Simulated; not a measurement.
# Charge state 0 of Si_C (site 2) in SiC (P6_3mc), part 2 of 2

Aim: the structure, spin and electronic states of Si_C (site 2) in SiC (P6_3mc) with charge 0. The model is a cell of 108 host atoms with 1 C taken out and 1 Si put in.

Plane-wave PAW DFT, r2SCAN; relaxation and single points of a defect supercell.

So far: Set-up; Relaxing the atoms, r2SCAN.

### Step 3. Single point on the relaxed structure

Level of this step: plane-wave PAW DFT, r2SCAN; single point of a neutral defect supercell on the structure relaxed with r2SCAN; PAW set soft_1.

The relaxed structure is kept and the sampling changed to a 2×2×2 shifted mesh. This run also reports how far each state near the gap is spread.

The sampling is now a 2×2×2 shifted mesh.

The input, q0.point/input.yaml:

```yaml
crystal:
  checkpoint: "../q0.relax.run"
  host: checkpoint
basis:
  ecutwfc: 500
  xc_grid: 2
hamiltonian:
  xc: r2scan
  pseudopotentials: { kind: paw, paw: { folder: soft_1 } }
kpoints:
  mp_grid: { grid: [2, 2, 2], shift: [0.5, 0.5, 0.5] }
scf:
  occupations: { method: fermi_dirac, width: 0.01 }
  max_iter: 100
output:
  forces: true
  eigenvalues: true
  charged_corrections:
    epsilon: [7.09, 7.09, 7.35]
    static_epsilon: [10.43, 10.43, 10.95]
    defect_position: [0.666667, 0.666667, 0.374367]
  eigenstates: { localisation: true }
  populations: true
  band_densities: [{ bands: [v1, v1] }, { bands: [c1, c1] }]
  write_density: true
  write_potential: true
  volumetric_format: npy
  elf: true
checkpoint:
  read: "../q0.relax.run"
  write: "../q0.point.run"
  compress: false
  write_wavefunctions: false
  write_every: 100000
```

The run is started by

```bash
$ dft run input.yaml --threads 8 --pin off --max-ram 15073MiB --backend cpu --events-out ev --progress --plain --runs-dir out
```

Numbers of over 12 decimals in the logs are rounded to 6 here.

The log of the run:

```text
[...]
crystal.checkpoint: the structure is that of <dir>, a `relax` run, at its step 6: its result, under r2scan at a charge of 0 e; 108 atoms read, 0 with a starting moment; crystal.structure_sha256 for this input is
[...]
Crystal: 108 atoms, lattice volume = 1116.095 Å³
Basis set: ecut = 500 eV, 28399 PW (Γ), exchange–correlation on 144×144×240 points (8 copies of the dense FFT grid, shifted against one another)
Bands: 324, of which v1, the nominal top of the filled ones, is band 216 counted from 1 (215 counted from 0)
Symmetry: 1 space group operations
[...]
k-points: 4 of 8 (time reversal used)
[...]
SCF iter   6: F=-48514.746767 eV  HF=-48514.746767 eV  |F-HF|=1.27e-8  |Δ(HF+E_count)|=   5.96e-8  Δρ=1.77e-6  dr2=4.09e-8  dr2_τ=3.51e-9  ethr=2.31e-11  ⟨swp⟩=15.5  Hψ=10193  notcnv=0
SCF 1 converged in 6 iterations: F = -48514.746767 eV  dr2 = 4.09e-8
[...]
SCF converged after 6 iterations
Free energy (F): -48514.746767 eV
[...]
Internal energy: -48514.746767 eV  (E = F + TS)
E sigma→0 (E₀):  -48514.746767 eV
Fermi energy:    11.056954 eV
[...]
--- Forces (eV/Å), atoms counted from 1 ---
  atom   1  Si     0.04332090    -0.02393099     0.03428344
  atom   2  Si    -0.10120038     0.06292457     0.08304162
  [... 5 atoms left out ...]
  atom   8  C      0.13505622     0.01112782    -0.05269812
  [... 23 atoms left out ...]
  atom  32  C      0.07009660    -0.08785126    -0.04861052
  [... 17 atoms left out ...]
  atom  50  Si    -0.02876836     0.05422263     0.03018179
  [... 5 atoms left out ...]
  atom  56  C      0.05311744    -0.12690007    -0.04733759
  [... 5 atoms left out ...]
  atom  62  Si    -0.04552579     0.02700405     0.05451010
  [... 5 atoms left out ...]
  atom  68  C      0.07159290     0.01139732    -0.04321810
  [... 23 atoms left out ...]
  atom  92  C      0.10626152    -0.02082001    -0.04531202
  [... 5 atoms left out ...]
  atom  98  Si    -0.05830453     0.00052544     0.03159388
  [... 2 atoms left out ...]
  atom 101  Si     0.03978920    -0.02104869     0.03601037
  [... 2 atoms left out ...]
  atom 104  Si     0.03859827    -0.02341832    -0.05995236
  [... 4 atoms left out ...]
  max |Σ_I F_I| component: 5.81e-2 eV/Å
--- Band table (eV) ---
[...]
[... further k-points left out ...]
--- Löwdin populations: 108 sites ---
  site symbol       q [e]
     0     Si      2.9310
     1     Si      2.9281
  [... 5 atoms left out ...]
     7      C      4.9813
  [... 23 atoms left out ...]
    31      C      4.9802
  [... 17 atoms left out ...]
    49     Si      3.1642
  [... 5 atoms left out ...]
    55      C      4.9813
  [... 5 atoms left out ...]
    61     Si      3.1666
  [... 5 atoms left out ...]
    67      C      4.9801
  [... 23 atoms left out ...]
    91      C      4.9803
  [... 5 atoms left out ...]
    97     Si      3.1643
  [... 2 atoms left out ...]
   100     Si      3.1799
  [... 2 atoms left out ...]
   103     Si      4.2018
  [... 4 atoms left out ...]
  spilling = 0.010260 (of n_electrons = 432.000000)
--- Band densities, each state counted as filled ---
  window                                       electrons  max residual (eV)  cut levels
  bands: [v1, v1]                               2.000000             2.6e-9           0
  bands: [c1, c1]                               2.000000             2.9e-4           0
```

The job ended after 1.9 min (8 threads of Arm Neoverse V1, shared host; peak memory 8.1 GiB; 15 min of CPU time).

Under r2SCAN at a 2×2×2 shifted mesh the largest force component on this structure is 0.14 eV/Å, so it isn't at rest in these settings.

From eigenstates.tsv, first k-point; energies on the run's zero. The participation number counts the atoms that a state is spread over, of 108; bands count from 0.

```
spin  band  energy (eV)  occupation  participation  largest share on  share
both   210        8.906        2.00           71.8               C91   0.03
both   211        8.988        2.00           75.0               C43   0.02
both   212        9.055        2.00           76.4             Si104   0.03
both   213        9.293        2.00           19.5             Si104   0.17
both   214        9.536        2.00           19.6             Si104   0.16
both   215        9.744        2.00           12.6             Si104   0.21
both   216       12.266        0.00           99.0              Si64   0.02
both   217       12.293        0.00          100.5              Si87   0.02
both   218       12.540        0.00           94.8             Si101   0.02
both   219       12.584        0.00           97.3              Si64   0.02
both   220       12.829        0.00          103.7             Si104   0.02
```

Under r2SCAN at the first k-point of a 2×2×2 shifted mesh, the highest filled state is spread over 13 of 108 atoms, and the lowest empty one, 2.52 eV above it, is spread over 99 of 108 atoms.

Löwdin populations of the atoms near the centre, and their excess over far atoms of the same element, which can also hold differences between inequivalent host sites (the log counts sites from 0):

```
 atom  distance from the centre (Å)  electrons  excess
Si104                          0.01      4.202   1.262
 Si50                          2.13      3.164   0.224
 Si98                          2.13      3.164   0.224
 Si62                          2.13      3.167   0.227
Si101                          2.16      3.180   0.240
  C92                          3.12      4.980   0.000
  C32                          3.12      4.980   0.000
  C56                          3.12      4.981   0.001
```

Smooth density of the highest filled band in the ac plane at fractional y = 0.667, through the centre, with atoms of Si and C within 0.45 Å of it.

Values in Å⁻³, 13 rows by 16 columns, each cell a mean:
```
0.000 0.000 0.000 0.000 0.000 0.000 0.000 0.000 0.000 0.000 0.000 0.000 0.000 0.000 0.000 0.000
0.000 0.000 0.000 0.000 0.000 0.000 0.000 0.000 0.000 0.000 0.000 0.000 0.000 0.000 0.000 0.000
0.000 0.000 0.000 0.000 0.000 0.000 0.000 0.000 0.000 0.000 0.000 0.000 0.000 0.000 0.000 0.000
0.000 0.000 0.000 0.000 0.000 0.000 0.000 0.000 0.000 0.000 0.000 0.000 0.000 0.000 0.000 0.000
0.000 0.000 0.000 0.000 0.000 0.000 0.000 0.000 0.000 0.000 0.000 0.000 0.000 0.000 0.000 0.000
0.000 0.001 0.001 0.001 0.000 0.000 0.000 0.001 0.002 0.002 0.001 0.001 0.003 0.002 0.000 0.000
0.000 0.001 0.001 0.001 0.000 0.000 0.001 0.000 0.001 0.002 0.001 0.001 0.002 0.001 0.001 0.001
0.013 0.016 0.005 0.007 0.019 0.013 0.016 0.003 0.015 0.027 0.010 0.016 0.028 0.009 0.005 0.020
0.018 0.025 0.010 0.014 0.030 0.019 0.022 0.006 0.036 0.056 0.018 0.028 0.057 0.024 0.007 0.030
0.000 0.001 0.001 0.001 0.000 0.000 0.001 0.001 0.004 0.004 0.001 0.002 0.004 0.003 0.001 0.001
0.000 0.001 0.002 0.002 0.000 0.000 0.000 0.001 0.004 0.002 0.000 0.001 0.003 0.004 0.001 0.000
0.000 0.000 0.000 0.000 0.000 0.000 0.000 0.000 0.000 0.000 0.000 0.000 0.000 0.000 0.000 0.000
0.000 0.000 0.000 0.000 0.000 0.000 0.000 0.000 0.000 0.000 0.000 0.000 0.000 0.000 0.000 0.000
```
Columns run along a (9.2 Å), rows up along c (15.1 Å). Atoms in or near the plane, at fractional coordinates: Si at (0.00, 0.50), Si at (0.00, 0.00), C at (0.00, 0.87), C at (0.01, 0.37), Si at (0.33, 0.50), Si at (0.33, 0.00), C at (0.33, 0.87), C at (0.33, 0.37), Si at (0.67, 0.52), Si at (0.67, 0.00), C at (0.67, 0.87), Si at (0.67, 0.37).

Smooth density of the lowest empty band in the ac plane at fractional y = 0.667, through the centre, with atoms of Si and C within 0.45 Å of it.

Values in units of 1e-3 Å⁻³, 13 rows by 16 columns, each cell a mean:
```
1.2 1.1 1.1 1.2 1.6 0.9 1.4 2.1 2.2 2.2 1.8 1.8 1.5 1.5 1.9 1.8
3.8 0.9 0.4 0.6 1.1 2.0 1.1 0.5 0.5 1.1 4.5 3.3 0.8 0.5 0.5 2.4
1.2 0.6 1.0 1.2 0.9 0.6 0.6 2.3 2.9 1.4 1.4 1.1 1.3 2.4 1.7 1.2
0.8 0.5 0.7 1.0 0.7 0.5 0.7 1.4 1.4 1.1 0.8 0.6 0.9 1.9 1.4 0.9
5.5 4.5 1.6 1.1 2.1 2.4 2.5 1.7 1.8 4.8 6.0 4.9 2.7 0.7 2.2 4.6
4.0 2.2 0.6 0.7 1.3 1.8 1.5 0.9 0.6 1.9 4.8 3.6 1.2 0.8 1.0 2.6
1.1 2.3 2.4 2.4 1.6 0.7 1.3 1.2 1.1 1.1 1.9 2.8 2.2 1.7 1.3 0.9
3.3 1.6 1.2 1.2 1.3 1.8 1.8 1.2 1.1 1.6 2.7 3.6 2.2 1.1 1.3 2.9
4.8 1.8 2.4 2.0 1.1 2.7 2.1 1.0 0.9 2.2 2.9 3.0 2.2 1.4 1.1 3.0
0.4 1.7 4.2 3.3 0.8 0.3 0.9 1.6 1.2 0.6 0.9 1.2 1.8 2.7 1.4 0.3
4.1 4.0 1.6 2.0 2.3 1.9 2.1 1.8 1.4 3.5 4.7 4.2 2.8 1.7 2.1 2.9
7.4 5.6 1.8 1.5 3.0 3.3 2.5 1.2 2.0 6.1 8.5 7.0 3.2 0.6 2.4 5.7
2.3 0.9 0.6 1.0 1.5 1.6 1.2 1.4 1.2 1.7 2.7 1.7 1.0 1.5 1.6 2.1
```
Columns run along a (9.2 Å), rows up along c (15.1 Å). Atoms in or near the plane, at fractional coordinates: Si at (0.00, 0.50), Si at (0.00, 0.00), C at (0.00, 0.87), C at (0.01, 0.37), Si at (0.33, 0.50), Si at (0.33, 0.00), C at (0.33, 0.87), C at (0.33, 0.37), Si at (0.67, 0.52), Si at (0.67, 0.00), C at (0.67, 0.87), Si at (0.67, 0.37).

Valence density in the ac plane at fractional y = 0.667, through the centre, with atoms of Si and C within 0.45 Å of it. It is the smooth field of the valence electrons, not physical close to the nuclei.

Ten even steps from '_' (0.1 e/Å³) to '@' (1.6 e/Å³), each cell a mean:
```
........____............____..............____......
**==..______..--++++--..______..==++==::______..::++
@@%%==..__..--##@@@@**--..__..==%%@@@@++::....::++@@
%%##==::....--**%%%%**--....::==##%%%%++::....::++%%
....................................................
______......____________......____________....______
____..::----..________..----::..________::----::____
____..--==--..________::--==--..______..::====::..__
______......____________......__________........____
________....____________......__________......______
......::::::::........::::::::::......::::::::::....
__..::::::::::..____..::::::::::..____::::::::::::..
........____............______..::--::....____......
++==..______..--++++::..______..------::________::==
@@%%==......--%%@@@@**::......::......::....__::++@@
%%##==::..::==##%%%%++::....::--......::::....::++%%
....................................................
________....____________....______________....______
____..::----..________..::--::__________..----..____
____..--==--..________::====--..______..::====::..__
______......__________........__________........____
______......____________....______________....______
......::::::..........::::::::..........::::::::....
__..::::::::::..____::::::::::::..__..::::::::::::..
```
Columns run along a (9.2 Å), rows up along c (15.1 Å). Atoms in or near the plane, at fractional coordinates: Si at (0.00, 0.50), Si at (0.00, 0.00), C at (0.00, 0.87), C at (0.01, 0.37), Si at (0.33, 0.50), Si at (0.33, 0.00), C at (0.33, 0.87), C at (0.33, 0.37), Si at (0.67, 0.52), Si at (0.67, 0.00), C at (0.67, 0.87), Si at (0.67, 0.37).

### Step 4. Results

| Item | Value |
| --- | --- |
| charge | 0 |
| total moment | none, the run has no spin polarisation |
| energy gained in the first finished relaxation of this state as set up | 7.94 eV, from the randomly displaced start |
| largest displacement from the ideal sites | 0.27 Å |
| neighbours of Si104 | Si 2.13, Si 2.13, Si 2.13, Si 2.16, C 3.12, C 3.12, C 3.13, C 3.13, C 3.13, C 3.13, C 3.17, C 3.17, C 3.17, C 3.17 Å |
| move of Si104 off its site | 0.01 Å |
| highest filled state at the first k-point | spread over 13 of 108 atoms |
| lowest empty state at the first k-point | 2.52 eV above it, spread over 99 of 108 atoms |

In words: At charge 0 the cell relaxes by 7.94 eV from its start (a figure that depends in part on that start) in its first finished relaxation; after the last one (r2SCAN) atoms stand up to 0.27 Å from the ideal sites; at the first k-point the highest filled state is spread over 13 of 108 atoms and the lowest empty one lies 2.52 eV above it. place-levels (r2SCAN) holds charge 0 at 0 μB, and puts (+1/0) at 0.17 eV and (0/−1) at 2.40 eV (with band filling) above the valence top, with a gap of 2.37 eV. The energy fell by 7.936 eV from the randomly displaced start; against the sites as typed, Si101 ends farthest off, by 0.27 Å, once the mean shift is taken out. Limits: r2SCAN makes the gap too small and tends to spread out bound carriers; force components of up to 0.14 eV/Å remain in a run at the final settings.

[Logs are printed without paths, hosts, clocks, repeated set-up lines and the standing remarks that a program may print on its own settings, such as how far it seeks lower states.]

[Hosts, paths, dates, database ids (printed as entryN), source tags and the programs' standing remarks are cut or masked in the printed files.]

[A defect's name tells the site on which it was built; relaxed atoms can leave that site.]

[For some hosts the program warned that the k-mesh of the response run may be too coarse for force constants and the static dielectric constant; such warnings are not shown here.]
